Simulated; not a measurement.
# Si_Ga (0) in a 72-atom cell of GaN (P6_3mc), part 2 of 2

How does the lattice of GaN (P6_3mc) respond to Si_Ga at charge 0, and which states lie at the filling edge? The model is a cell of 72 host atoms with 1 Ga taken out and 1 Si put in.

Plane-wave PAW DFT, r2SCAN; relaxation and single points of a defect supercell.

So far: Starting point; Geometry, r2SCAN.

## 2. Geometry, r2SCAN (continued)

Level of this step: plane-wave PAW DFT, r2SCAN; relaxation of all atoms of a defect supercell; PAW set soft_1.

The steps of the relaxation:

```
step  energy less that of the first step (eV)  largest force component (eV/Å)
   1                                   0.0000                          3.0320
   2                                  -2.0135                          2.5219
   3                                  -2.9902                          1.0513
   4                                  -3.0635                          0.1468
   5                                  -3.0690                          0.0206
   6                                  -3.0692                          0.0025
```

The atoms that moved most (Å, from the sites as typed, ahead of the random displacement, the mean shift of all atoms taken out):

```
atom      dx      dy      dz  length
 N40   0.001   0.000  -0.165   0.165
 N43  -0.002  -0.154   0.051   0.162
 N11   0.132   0.079   0.050   0.162
 N35  -0.129   0.075   0.052   0.158
 N15   0.007   0.004  -0.028   0.029
 N47   0.000  -0.009  -0.027   0.029
 N39  -0.008   0.005  -0.026   0.027
Ga13  -0.005  -0.005  -0.023   0.024
```

The largest force component ends at 0.0025 eV/Å, within the tolerance of 0.02 eV/Å. The energy fell by 3.07 eV, counted from the randomly displaced start.

Neighbours of Si34 at the end:

```
atom  distance (Å)
 N43         1.784
 N11         1.785
 N35         1.787
 N40         1.788
Ga45         3.162
Ga13         3.163
Ga37         3.165
 Ga9         3.170
Ga41         3.170
Ga33         3.171
Ga58         3.179
Ga26         3.179
Ga66         3.181
 Ga2         3.182
Ga42         3.182
Ga10         3.183
```

## 3. Single point

The relaxed structure is kept and the sampling changed to a 2×2×2 shifted mesh. This run also reports how far each state near the gap is spread, and the spin density at the nuclei.

The sampling is now a 2×2×2 shifted mesh.

Input file q0_M1.point/input.yaml:

```yaml
crystal:
  checkpoint: "../q0_M1.relax.run"
  host: checkpoint
basis:
  ecutwfc: 500
  xc_grid: 2
hamiltonian:
  xc: r2scan
  pseudopotentials: { kind: paw, paw: { folder: soft_1 } }
kpoints:
  mp_grid: { grid: [2, 2, 2], shift: [0.5, 0.5, 0.5] }
magnetization:
  spin_polarized: true
  initial_magnetization: 1
  spin_locking: { lock_magnetization: hard }
scf:
  occupations: { method: fermi_dirac, width: 0.01 }
  max_iter: 80
output:
  forces: true
  eigenvalues: true
  charged_corrections:
    epsilon: [5.83, 5.83, 6.02]
    static_epsilon: [10.1, 10.1, 11.19]
    defect_position: [0.444444, 0.555556, 0.499553]
  eigenstates: { localisation: true }
  populations: true
  efg: {}
checkpoint:
  read: "../q0_M1.relax.run"
  write: "../q0_M1.point.run"
  compress: false
  write_wavefunctions: false
  write_every: 100000
```

Launch:

```bash
$ dft run input.yaml --threads 4 --pin off --max-ram 15073MiB --backend cpu --events-out ev --progress --plain --runs-dir out
```

Numbers of over 12 decimals in the logs are rounded to 6 here.

Output:

```text
[...]
crystal.checkpoint: the structure is that of <dir>, a `relax` run, at its step 6: its result, under r2scan at a charge of 0 e; 72 atoms read, 0 with a starting moment; crystal.structure_sha256 for this input is
[...]
Crystal: 72 atoms, lattice volume = 818.845 Å³
Basis set: ecut = 500 eV, 20899 PW (Γ), exchange–correlation on 144×144×160 points (8 copies of the dense FFT grid, shifted against one another)
Bands: 392, of which v1, the nominal top of the filled ones, is band 320 counted from 1 (319 counted from 0)
Symmetry: 1 space group operations
[...]
k-points: 4 of 8 (time reversal used)
[...]
Stability of the state it starts from, as read at its close in the collinear treatment: not read, because the mixer in use, unlike msr1, does not test its closes by its own steps (another_mixer); its run was given moments
Starting moments: Σ|m| = 1 μB on 72 of 72 sites; this step starts from the density that it was given
[...]
SCF iter   9: F=-147198.310305 eV  HF=-147198.310305 eV  |F-HF|=3.35e-8  |Δ(HF+E_count)|=   2.44e-8  Δρ=2.03e-6 (↑2.03e-6 ↓1.97e-6)  dr2=6.18e-8  dr2_τ=4.47e-10  dr2_m=4.49e-10  M=1.000 μB ∫|m|=1.090 μB  ethr=1.56e-11  ⟨swp⟩=3.0  Hψ=8280  notcnv=0
SCF 1 converged in 9 iterations: F = -147198.310305 eV  dr2 = 6.18e-8
[...]
this state was not tested for a lower state beside it, because the mixer in use, unlike msr1, does not test its closes by its own steps (another_mixer; see scf.mixing.algorithm and scf.lower_state_search)
SCF converged after 9 iterations
Magnetization: 1.0000 μB (320.0000 up, 319.0000 down)
Absolute magnetization: 1.0422 μB (∫|ρ↑−ρ↓|, with the PAW one-centre terms)
[...]
Per-site moments (μB) at R_I (Å): [(0.00155796, 0.801044), (0.00255551, 0.798432), (0.014642, 0.798421), [... 69 left out ...]
Free energy (F): -147198.310305 eV
[...]
Internal energy: -147198.310305 eV  (E = F + TS)
E sigma→0 (E₀):  -147198.310305 eV
Fermi energy:    12.901023 (↑ 13.530290, ↓ 10.964645) eV
[...]
--- Forces (eV/Å), atoms counted from 1 ---
  atom   1  Ga    -0.01178960     0.00514810     0.00658891
  atom   2  Ga     0.02424622     0.02236720     0.00740496
  [... 6 atoms left out ...]
  atom   9  Ga    -0.00824727     0.01192256     0.00623637
  [... 1 atom left out ...]
  atom  11  N      0.01933529    -0.04349844     0.02629484
  [... 1 atom left out ...]
  atom  13  Ga    -0.02399098     0.00138086     0.00274601
  [... 19 atoms left out ...]
  atom  33  Ga    -0.01143382     0.01736190    -0.00185643
  atom  34  Si    -0.00848778    -0.00422090    -0.00625026
  atom  35  N     -0.05579948     0.02654689     0.00429551
  [... 1 atom left out ...]
  atom  37  Ga    -0.00652812     0.00260254     0.00379909
  [... 2 atoms left out ...]
  atom  40  N      0.00514810    -0.01292410    -0.05938059
  [... 2 atoms left out ...]
  atom  43  N      0.04646769     0.01515925     0.01487292
  [... 1 atom left out ...]
  atom  45  Ga    -0.01359781     0.01891136     0.01204385
  [... 27 atoms left out ...]
  max |Σ_I F_I| component: 3.25e-3 eV/Å
--- PAW observables at the nuclei: V_zz in 10²¹ V/m², potentials from the cell's mean, atoms counted from 1 ---
  [... 16 lines on atoms farther from the defect left out ...]
  atom   9  Ga V_zz =    +4.284555   η = 0.1125   by run symmetry: allowed
            electrostatic potential = -4135.053963 V   contact ρ = 191345.703389 e/Å³   contact ρ_s (e/Å³): all electrons +0.681060, valence +0.671257
  [... 2 lines on atoms farther from the defect left out ...]
  atom  11  N  V_zz =    +0.867034   η = 0.1007   by run symmetry: allowed
[...]
atom  13  Ga V_zz =    +3.554155   η = 0.4192   by run symmetry: allowed
[...]
atom  33  Ga V_zz =    +4.317109   η = 0.0417   by run symmetry: allowed
[...]
atom  34  Si V_zz =    +0.121644   η = 0.2690   by run symmetry: allowed
[...]
atom  35  N  V_zz =    +0.950732   η = 0.0246   by run symmetry: allowed
[...]
atom  37  Ga V_zz =    +3.709308   η = 0.4361   by run symmetry: allowed
[...]
atom  40  N  V_zz =    +1.087013   η = 0.0635   by run symmetry: allowed
[...]
atom  43  N  V_zz =    +0.868446   η = 0.0926   by run symmetry: allowed
[...]
atom  45  Ga V_zz =    +3.527485   η = 0.4299   by run symmetry: allowed
[...]
--- Band table (eV; the first three rows and the last of 8) ---
[...]
[... further k-points left out ...]
--- Löwdin populations: 72 sites ---
  site symbol       q [e]    m [muB]
     0     Ga     12.1575     0.0091
     1     Ga     12.1617     0.0133
  [... 6 atoms left out ...]
     8     Ga     12.1629     0.0109
  [... 1 atom left out ...]
    10      N      5.8330     0.0196
  [... 1 atom left out ...]
    12     Ga     12.1601     0.0111
  [... 19 atoms left out ...]
    32     Ga     12.1629     0.0111
    33     Si      2.6266     0.0054
    34      N      5.8332     0.0203
  [... 1 atom left out ...]
    36     Ga     12.1602     0.0112
  [... 2 atoms left out ...]
    39      N      5.8377     0.0170
  [... 2 atoms left out ...]
    42      N      5.8331     0.0197
  [... 1 atom left out ...]
    44     Ga     12.1601     0.0111
  [... 27 atoms left out ...]
  spilling = 0.001901 (of n_electrons = 639.000000)
```

The job ended after 5.4 min (4 threads of Arm Neoverse V2, shared host; peak memory 7.9 GiB; 20 min of CPU time).

Reading the cycles: dr2 is the Hartree energy of the density residual (eV), the measure of convergence; HF is the Harris–Foulkes estimate of the energy, which meets the free energy F at convergence.

Under r2SCAN at a 2×2×2 shifted mesh the largest force component on this structure is 0.06 eV/Å.

States next to the filling edge at the first k-point, on the run's own zero (eigenstates.tsv). The participation number counts the atoms that a state is spread over, of 72; bands count from 0.

```
spin  band  energy (eV)  occupation  participation  largest share on  share
down   313        8.726        1.00           39.5               N72   0.05
down   314        8.797        1.00           45.1               N31   0.04
down   315        8.813        1.00           40.9               N39   0.05
down   316        8.874        1.00           42.0               N44   0.04
down   317        9.066        1.00           44.5               N51   0.03
down   318        9.124        1.00           42.2               N55   0.04
down   319       13.239        0.00           68.8               N27   0.02
down   320       13.981        0.00           58.2              Ga10   0.03
down   321       14.052        0.00           60.9               N39   0.03
down   322       14.245        0.00           62.4              Ga42   0.04
down   323       14.277        0.00           64.5              Ga58   0.03
  up   314        8.769        1.00           45.1               N31   0.04
  up   315        8.785        1.00           41.0               N39   0.05
  up   316        8.848        1.00           41.9               N44   0.04
  up   317        9.038        1.00           44.5               N51   0.03
  up   318        9.097        1.00           42.1               N55   0.04
  up   319       13.182        1.00           68.7               N27   0.02
  up   320       13.924        0.00           57.9              Ga10   0.03
  up   321       13.998        0.00           60.9               N39   0.03
  up   322       14.200        0.00           61.8              Ga42   0.04
  up   323       14.234        0.00           63.9              Ga58   0.03
  up   324       14.349        0.00           62.3               N27   0.03
```

Löwdin populations of the atoms near the centre, and their excess over far atoms of the same element, which can also hold differences between inequivalent host sites (the log counts sites from 0):

```
atom  distance from the centre (Å)  electrons  excess
Si34                          0.00      2.627       -
 N11                          1.78      5.833   0.014
 N40                          1.78      5.838   0.019
 N43                          1.79      5.833   0.014
 N35                          1.79      5.833   0.014
Ga13                          3.16     12.160   0.002
Ga45                          3.16     12.160   0.002
Ga37                          3.16     12.160   0.002
```

The atoms' spheres hold 0.60 of the 1 μB, none over 0.02 μB.

Contact couplings A = (2/3) μ0 ge μB gN μN ρs / (2S h), for each element's most abundant magnetic isotope:

```
atom  isotope  distance from the centre (Å)  contact spin density (e/Å³)  A (MHz)
Ga26     69Ga                          3.18                        0.945    150.6
Ga58     69Ga                          3.18                        0.943    150.3
Ga66     69Ga                          3.18                        0.917    146.2
 Ga2     69Ga                          3.18                        0.912    145.5
Ga42     69Ga                          3.18                        0.906    144.4
Ga10     69Ga                          3.18                        0.901    143.6
Ga13     69Ga                          3.16                        0.722    115.0
Ga33     69Ga                          3.17                        0.718    114.5
Ga45     69Ga                          3.16                        0.718    114.4
Ga37     69Ga                          3.16                        0.702    111.9
```

## 4. Summary of results

```
charge                                                                 : 0
total moment                                                           : 1.00 μB, locked in the input
energy gained in the first finished relaxation of this state as set up : 3.07 eV, from the randomly displaced start
largest displacement from the ideal sites                              : 0.16 Å
neighbours of Si34                                                     : N 1.78, N 1.78, N 1.79, N 1.79, Ga 3.16, Ga 3.16, Ga 3.16, Ga 3.17, Ga 3.17, Ga 3.17, Ga 3.18, Ga 3.18, Ga 3.18, Ga 3.18 Å
move of Si34 off its site                                              : 0.00 Å
states at the filling edge                                             : highest filled above lowest empty
```

At charge 0 the cell relaxes by 3.07 eV from its start (a figure that depends in part on that start) in its first finished relaxation; after the last one (r2SCAN) atoms stand up to 0.16 Å from the ideal sites. The energy fell by 3.069 eV from the randomly displaced start; against the sites as typed, N40 ends farthest off, by 0.16 Å, once the mean shift is taken out. Under r2SCAN at a 2×2×2 shifted mesh, the highest filled level lies above the lowest empty one, over k-points or spin channels, under a smearing of 0.01 eV. Under r2SCAN the spin or a carrier reads as spread out; as far as it is, those hyperfine couplings shrink as the cell grows and aren't those of a centre alone. Keep in mind: r2SCAN makes the gap too small and tends to spread out bound carriers.

[Logs are printed without paths, hosts, clocks, repeated set-up lines and the standing remarks that a program may print on its own settings, such as how far it seeks lower states.]

[Hosts, paths, dates, database ids (printed as entryN), source tags and the programs' standing remarks are cut or masked in the printed files.]

[A defect's name tells the site on which it was built; relaxed atoms can leave that site.]

[For some hosts the program warned that the k-mesh of the response run may be too coarse for force constants and the static dielectric constant; such warnings are not shown here.]
